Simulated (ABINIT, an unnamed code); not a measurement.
**TlCl (Fm-3m): G0W0 with ABINIT, start to end**

How does a plane-wave GW calculation on TlCl (Fm-3m) run from the first input to the gap?

Method: LDA and many-body steps on it, plane waves, in ABINIT 10.8.3.

Report form: the programs' logs are mostly left out.

## (1) The starting structure

The structure is cubic, space group Fm-3m (No. 225). The conventional cell has a = 6.439 Å, b = 6.439 Å, c = 6.439 Å, α = 90.00°, β = 90.00°, γ = 90.00°. Nearest to Tl lie 6 Cl at 3.22 Å. Cl has 6 Tl at 3.22 Å nearest. Farther neighbours and most contacts between anions are not listed.

As a file:

```cif
data_structure
_symmetry_space_group_name_H-M 'Fm-3m'
_symmetry_Int_Tables_number 225
_cell_length_a 6.4391
_cell_length_b 6.4391
_cell_length_c 6.4391
_cell_angle_alpha 90.000
_cell_angle_beta 90.000
_cell_angle_gamma 90.000
_cell_volume 266.98
loop_
_atom_site_label
_atom_site_type_symbol
_atom_site_symmetry_multiplicity
_atom_site_Wyckoff_symbol
_atom_site_fract_x
_atom_site_fract_y
_atom_site_fract_z
_atom_site_occupancy
Tl1 Tl 4 a 0.00000 0.00000 0.00000 1
Cl1 Cl 4 b 0.50000 0.00000 0.00000 1
```

The cell and positions are those that the Materials Project relaxed with its own functionals (PBE, PBE+U or r2SCAN), kept fixed. This is not the form that TlCl usually takes at ambient conditions. Spin-orbit coupling is left out unless a step names it.

## (2) Ground state

This step: ABINIT 10.8.3; DFT, LDA, plane waves, norm-conserving pseudopotentials.

The ground-state density comes first.

The input, run.abi:

```
acell 3*1.0 Angstrom
rprim 
  0.000000000000 3.219550764400 3.219550764400
  3.219550764400 0.000000000000 3.219550764400
  3.219550764400 3.219550764400 0.000000000000
ntypat 2
znucl 81 17
natom 2
typat 1 2
xred 
  0.000000000000 0.000000000000 0.000000000000
  0.500000000000 0.500000000000 0.500000000000
pp_dirpath "pseudos"
pseudos "Tl.upf, Cl.upf"
ecut 27
ngkpt 6 6 6
nshiftk 1
shiftk 0 0 0
kptopt 1
chksymbreak 0
nband 15
occopt 1
tolvrs 1e-10
nstep 60
prtwf 0
optforces 0
optstress 0
indata_prefix "in"
outdata_prefix "out"
tmpdata_prefix "tmp"
```

Run with:

```sh
OMP_NUM_THREADS=1 mpirun -n 4 abinit run.abi > log
```

Run time: 17 s. Hardware: 4 MPI ranks of Arm Neoverse N1, shared host; peak memory 0.31 GiB; 69 s of CPU time.

Numbers from this step:

```yaml
total_energy: -2099.0045 eV
gap: 2.176 eV
k_of_the_valence_top: 0.5, 0, 0
k_of_the_conduction_bottom: 0.5, 0, 0
least_direct_gap: 2.176 eV
```

The gap is direct, at (0.500, 0.000, 0.000).

## (3) Bands along the symmetry lines

Levels along a band path, at the cheap level, show where the edges lie and whether the meshes to come will hold them.

The input, run.abi:

```
acell 3*1.0 Angstrom
rprim 
  0.000000000000 3.219550764400 3.219550764400
  3.219550764400 0.000000000000 3.219550764400
  3.219550764400 3.219550764400 0.000000000000
ntypat 2
znucl 81 17
natom 2
typat 1 2
xred 
  0.000000000000 0.000000000000 0.000000000000
  0.500000000000 0.500000000000 0.500000000000
pp_dirpath "pseudos"
pseudos "Tl.upf, Cl.upf"
ecut 27
iscf -2
irdden 1
kptopt 0
nkpt 50
kpt 
  0.00000000 0.00000000 0.00000000
  0.06250000 0.00000000 0.06250000
  0.12500000 0.00000000 0.12500000
  0.18750000 0.00000000 0.18750000
  0.25000000 0.00000000 0.25000000
  0.31250000 0.00000000 0.31250000
  0.37500000 0.00000000 0.37500000
  0.43750000 0.00000000 0.43750000
  0.50000000 0.00000000 0.50000000
  0.51562500 0.03125000 0.51562500
  0.53125000 0.06250000 0.53125000
  0.54687500 0.09375000 0.54687500
  0.56250000 0.12500000 0.56250000
  0.57812500 0.15625000 0.57812500
  0.59375000 0.18750000 0.59375000
  0.60937500 0.21875000 0.60937500
  0.62500000 0.25000000 0.62500000
  0.37500000 0.37500000 0.75000000
  0.32812500 0.32812500 0.65625000
  0.28125000 0.28125000 0.56250000
  0.23437500 0.23437500 0.46875000
  0.18750000 0.18750000 0.37500000
  0.14062500 0.14062500 0.28125000
  0.09375000 0.09375000 0.18750000
  0.04687500 0.04687500 0.09375000
  0.00000000 0.00000000 0.00000000
  0.06250000 0.06250000 0.06250000
  0.12500000 0.12500000 0.12500000
  0.18750000 0.18750000 0.18750000
  0.25000000 0.25000000 0.25000000
  0.31250000 0.31250000 0.31250000
  0.37500000 0.37500000 0.37500000
  0.43750000 0.43750000 0.43750000
  0.50000000 0.50000000 0.50000000
  0.50000000 0.46875000 0.53125000
  0.50000000 0.43750000 0.56250000
  0.50000000 0.40625000 0.59375000
  0.50000000 0.37500000 0.62500000
  0.50000000 0.34375000 0.65625000
  0.50000000 0.31250000 0.68750000
  0.50000000 0.28125000 0.71875000
  0.50000000 0.25000000 0.75000000
  0.50000000 0.21875000 0.71875000
  0.50000000 0.18750000 0.68750000
  0.50000000 0.15625000 0.65625000
  0.50000000 0.12500000 0.62500000
  0.50000000 0.09375000 0.59375000
  0.50000000 0.06250000 0.56250000
  0.50000000 0.03125000 0.53125000
  0.50000000 0.00000000 0.50000000
istwfk *1
nband 17
nbdbuf 2
tolwfr 1e-08
nstep 40
prtwf 0
prtvol 0
indata_prefix "in"
outdata_prefix "out"
tmpdata_prefix "tmp"
```

Elapsed: 33 s, on 4 MPI ranks; peak memory 0.29 GiB.

Numbers from this step:

| Quantity | Value |
| --- | --- |
| gap | 2.176 eV |
| k of the valence top | 0.5, 0.5, 0.5 |
| k of the conduction bottom | 0.5, 0.5, 0.5 |
| least direct gap | 2.176 eV |

The gap is 2.176 eV, as in the run before at this level.

Electronic bands along the path, in eV, zero at the top of the highest filled band:

```
    point  band 7  band 8  band 9  band 10  band 11  band 12  band 13  band 14
        Γ   -4.16   -1.79   -1.79    -1.79     6.75     6.75     6.75     8.71
  halfway   -4.51   -2.02   -2.02    -1.07     3.82     6.04     6.04     6.99
        X   -3.66   -3.08   -2.27    -2.27     4.83     6.08     6.08     6.23
  halfway   -3.91   -3.02   -2.20    -1.96     4.82     5.20     5.87     7.00
        U   -4.33   -2.85   -2.03    -1.35     4.18     4.80     5.42     7.97
jump to K   -4.33   -2.85   -2.03    -1.35     4.18     4.80     5.42     7.97
  halfway   -4.74   -2.11   -1.61    -0.65     3.46     5.04     5.33     9.38
        Γ   -4.16   -1.79   -1.79    -1.79     6.75     6.75     6.75     8.71
  halfway   -4.71   -1.71   -1.71    -0.95     3.95     5.43     5.43     8.39
        L   -5.11   -1.62   -1.62     0.00     2.18     4.60     4.60     9.10
  halfway   -4.79   -2.22   -1.94    -0.62     3.10     4.80     4.92     9.55
        W   -4.24   -2.68   -2.68    -0.91     4.22     4.87     4.87     9.58
  halfway   -4.02   -2.96   -2.39    -1.57     4.82     5.11     5.24     7.64
        X   -3.66   -3.08   -2.27    -2.27     4.83     6.08     6.08     6.23
```

## (4) Empty states on the mesh, 4×4×4 mesh, 217 bands

The sums over transitions need many empty states on a uniform mesh; this step solves for them.

The input, run.abi:

```
acell 3*1.0 Angstrom
rprim 
  0.000000000000 3.219550764400 3.219550764400
  3.219550764400 0.000000000000 3.219550764400
  3.219550764400 3.219550764400 0.000000000000
ntypat 2
znucl 81 17
natom 2
typat 1 2
xred 
  0.000000000000 0.000000000000 0.000000000000
  0.500000000000 0.500000000000 0.500000000000
pp_dirpath "pseudos"
pseudos "Tl.upf, Cl.upf"
ecut 27
ngkpt 4 4 4
nshiftk 1
shiftk 0 0 0
kptopt 1
chksymbreak 0
irdden 1
istwfk *1
nband 217
prtvol 0
optdriver 6
gwr_task "HDIAGO"
paral_kgb 0
occopt 1
indata_prefix "in"
outdata_prefix "out"
tmpdata_prefix "tmp"
```

Wall time 84 s (4 MPI ranks); peak memory 2.2 GiB; 5.6 min of CPU time.

This step gave:

* gap: 2.175 eV
* k of the valence top: 0.5, 0, 0
* k of the conduction bottom: 0.5, 0, 0
* least direct gap: 2.175 eV
* k points computed: 8
* lowest point of the top converged band, above the valence top: 112.7989 eV

On this mesh the gap is 2.175 eV.

## (5) Screening, 4×4×4 mesh, 209 bands, screening to 217.7 eV

The RPA dielectric matrix is built and inverted for each q.

This step: RPA screening on LDA, plane waves, norm-conserving pseudopotentials.

run.abi, as its differences from that of step 4:

```diff
@@ -20,10 +20,11 @@
 chksymbreak 0
-irdden 1
 istwfk *1
-nband 217
-prtvol 0
-optdriver 6
-gwr_task "HDIAGO"
-paral_kgb 0
 occopt 1
+irdwfk 1
+optdriver 3
+nband 209
+ecuteps 8
+inclvkb 2
+awtr 1
+symchi 1
 indata_prefix "in"
```

Wall time 4.2 min (4 MPI ranks); peak memory 1.5 GiB.

Numbers from this step:

| Property | Result |
| --- | --- |
| ε∞ with local fields, on this mesh, along the program's q direction | 4.521 |
| the same without local fields | 5.558 |
| plasma frequency | 20.33 eV |
| plane waves in the screening matrix | 531 |

Local fields lower ε∞ by 19 %.

## (6) Self-energy, 4×4×4 mesh, 209 bands, screening to 217.7 eV

The self-energy is evaluated for the states that the input lists, and the levels follow from it, in one-shot runs by the linearised quasiparticle equation.

This step: G0W0 on LDA, plane waves, norm-conserving pseudopotentials.

run.abi, as its differences from that of step 5:

```diff
@@ -23,8 +23,17 @@
 irdwfk 1
-optdriver 3
+optdriver 4
 nband 209
+gwcalctyp 0
+ecutsigx 27
+symsigma 1
+nkptgw 2
+kptgw 
+  0.5000000000 0.0000000000 0.0000000000
+  0.0000000000 0.0000000000 0.0000000000
+bdgw 
+  8 13
+  8 13
 ecuteps 8
-inclvkb 2
-awtr 1
-symchi 1
+irdscr 1
+ppmodel 1
 indata_prefix "in"
```

Run time: 2.7 min. Hardware: 4 MPI ranks; peak memory 1.9 GiB.

Numbers from this step:

| Property | Result |
| --- | --- |
| G0W0 gap on the points computed | 3.942 eV |
| starting gap on the mesh | 2.175 eV |
| k of the valence top | 0.5, 0, 0 |
| k of the conduction bottom | 0.5, 0, 0 |
| Z at the valence top | 0.787 |
| Z at the conduction bottom | 0.83 |
| least direct G0W0 gap on the computed points | 3.942 eV |

The gap on the mesh goes from 2.18 eV to 3.94 eV, a correction of +1.77 eV.

Limits: finite bands, cutoff and mesh; exchange with frozen shells missing; no spin-orbit coupling. v1 is the top filled band, c1 the lowest empty one. Levels before and after the correction, in eV, zero at the valence-band top of each column:

```
           conduction bottom  valence top
Kohn-Sham               2.18         0.00
     G0W0               3.94         0.00
```

```
                     level  energy (eV)
Kohn-Sham  (0.5 0 0) v3-v2       -1.622
Kohn-Sham     (0.5 0 0) v1        0.000
Kohn-Sham     (0.5 0 0) c1        2.175
Kohn-Sham  (0.5 0 0) c2-c3        4.595
     G0W0  (0.5 0 0) v3-v2       -1.602
     G0W0     (0.5 0 0) v1        0.000
     G0W0     (0.5 0 0) c1        3.942
     G0W0  (0.5 0 0) c2-c3        6.526
```

## (7) Where the time went

Times are wall times on 4 MPI ranks of Arm Neoverse N1, shared host, good to a factor of about two.

```
                          step     time  share  memory (GiB)
                  ground state     17 s    3 %          0.31
bands along the symmetry lines     33 s    6 %          0.29
      empty states on the mesh     84 s   15 %           2.2
                     screening  4.2 min   46 %           1.5
                   self-energy  2.7 min   30 %           1.9
```

## (8) Results

- LDA gap: 2.18 eV, direct
- G0W0 gap on the mesh: 3.94 eV
- GW settings: 4×4×4 mesh, 209 bands, screening to 217.7 eV, Godby-Needs plasmon pole
- known limits: not at the basis limit; exchange with frozen shells missing; no spin-orbit coupling

In words: G0W0 moves the gap on the mesh from 2.18 eV to 3.94 eV (+1.77 eV), with Z of 0.79 and 0.83 at the edges. Local fields lower the RPA ε∞ on this mesh from 5.56 to 4.52. Only 2 of the mesh's irreducible points were corrected, so a valley elsewhere could overtake. The dearest step here is «screening». Bands and cutoff are finite, so the gap is not at the basis limit. The miss can reach some tenths of an eV and take either sign; the mesh is an error of its own. In the G0W0 run levels were corrected at 2 k points alone, so a gap called «on the mesh» is the least over those, and an edge elsewhere would be missed. Where an edge is built on 6p states of lead, bismuth or thallium, scalar-relativistic gaps usually stand too wide, by a few tenths to over one eV. The norm-conserving file of at least one element keeps a d shell over frozen s and p shells of the same row. Exchange with those shells is missing from the self-energy, an error of 0.3 to 0.9 eV in cases checked, whose sign depends on which edge lies on those atoms. The many-body steps are scalar-relativistic: spin-orbit coupling is not in them.

[Paths, hosts, dates, memory and timing lines, banners, echoed tables and standing remarks are left out of the program output.]

[Logs are printed without paths, hosts, clocks, repeated set-up lines and the standing remarks that a program may print on its own settings, such as how far it seeks lower states.]

[Runs of the session that timed out or met a known fault of the program may be left out.]

[Hosts, paths, dates, database ids (printed as entryN), source tags and the programs' standing remarks are cut or masked in the printed files.]

[G0W0 gaps are taken among the corrected bands and points alone; a level outside them can change the order at an edge.]

[Where the unnamed code stands beside ABINIT at settings called matched, ABINIT's density can come from a denser mesh and the files from another edition; pairs whose starting gaps differed by over 0.03 eV were left out, so agreement reads better than it is.]
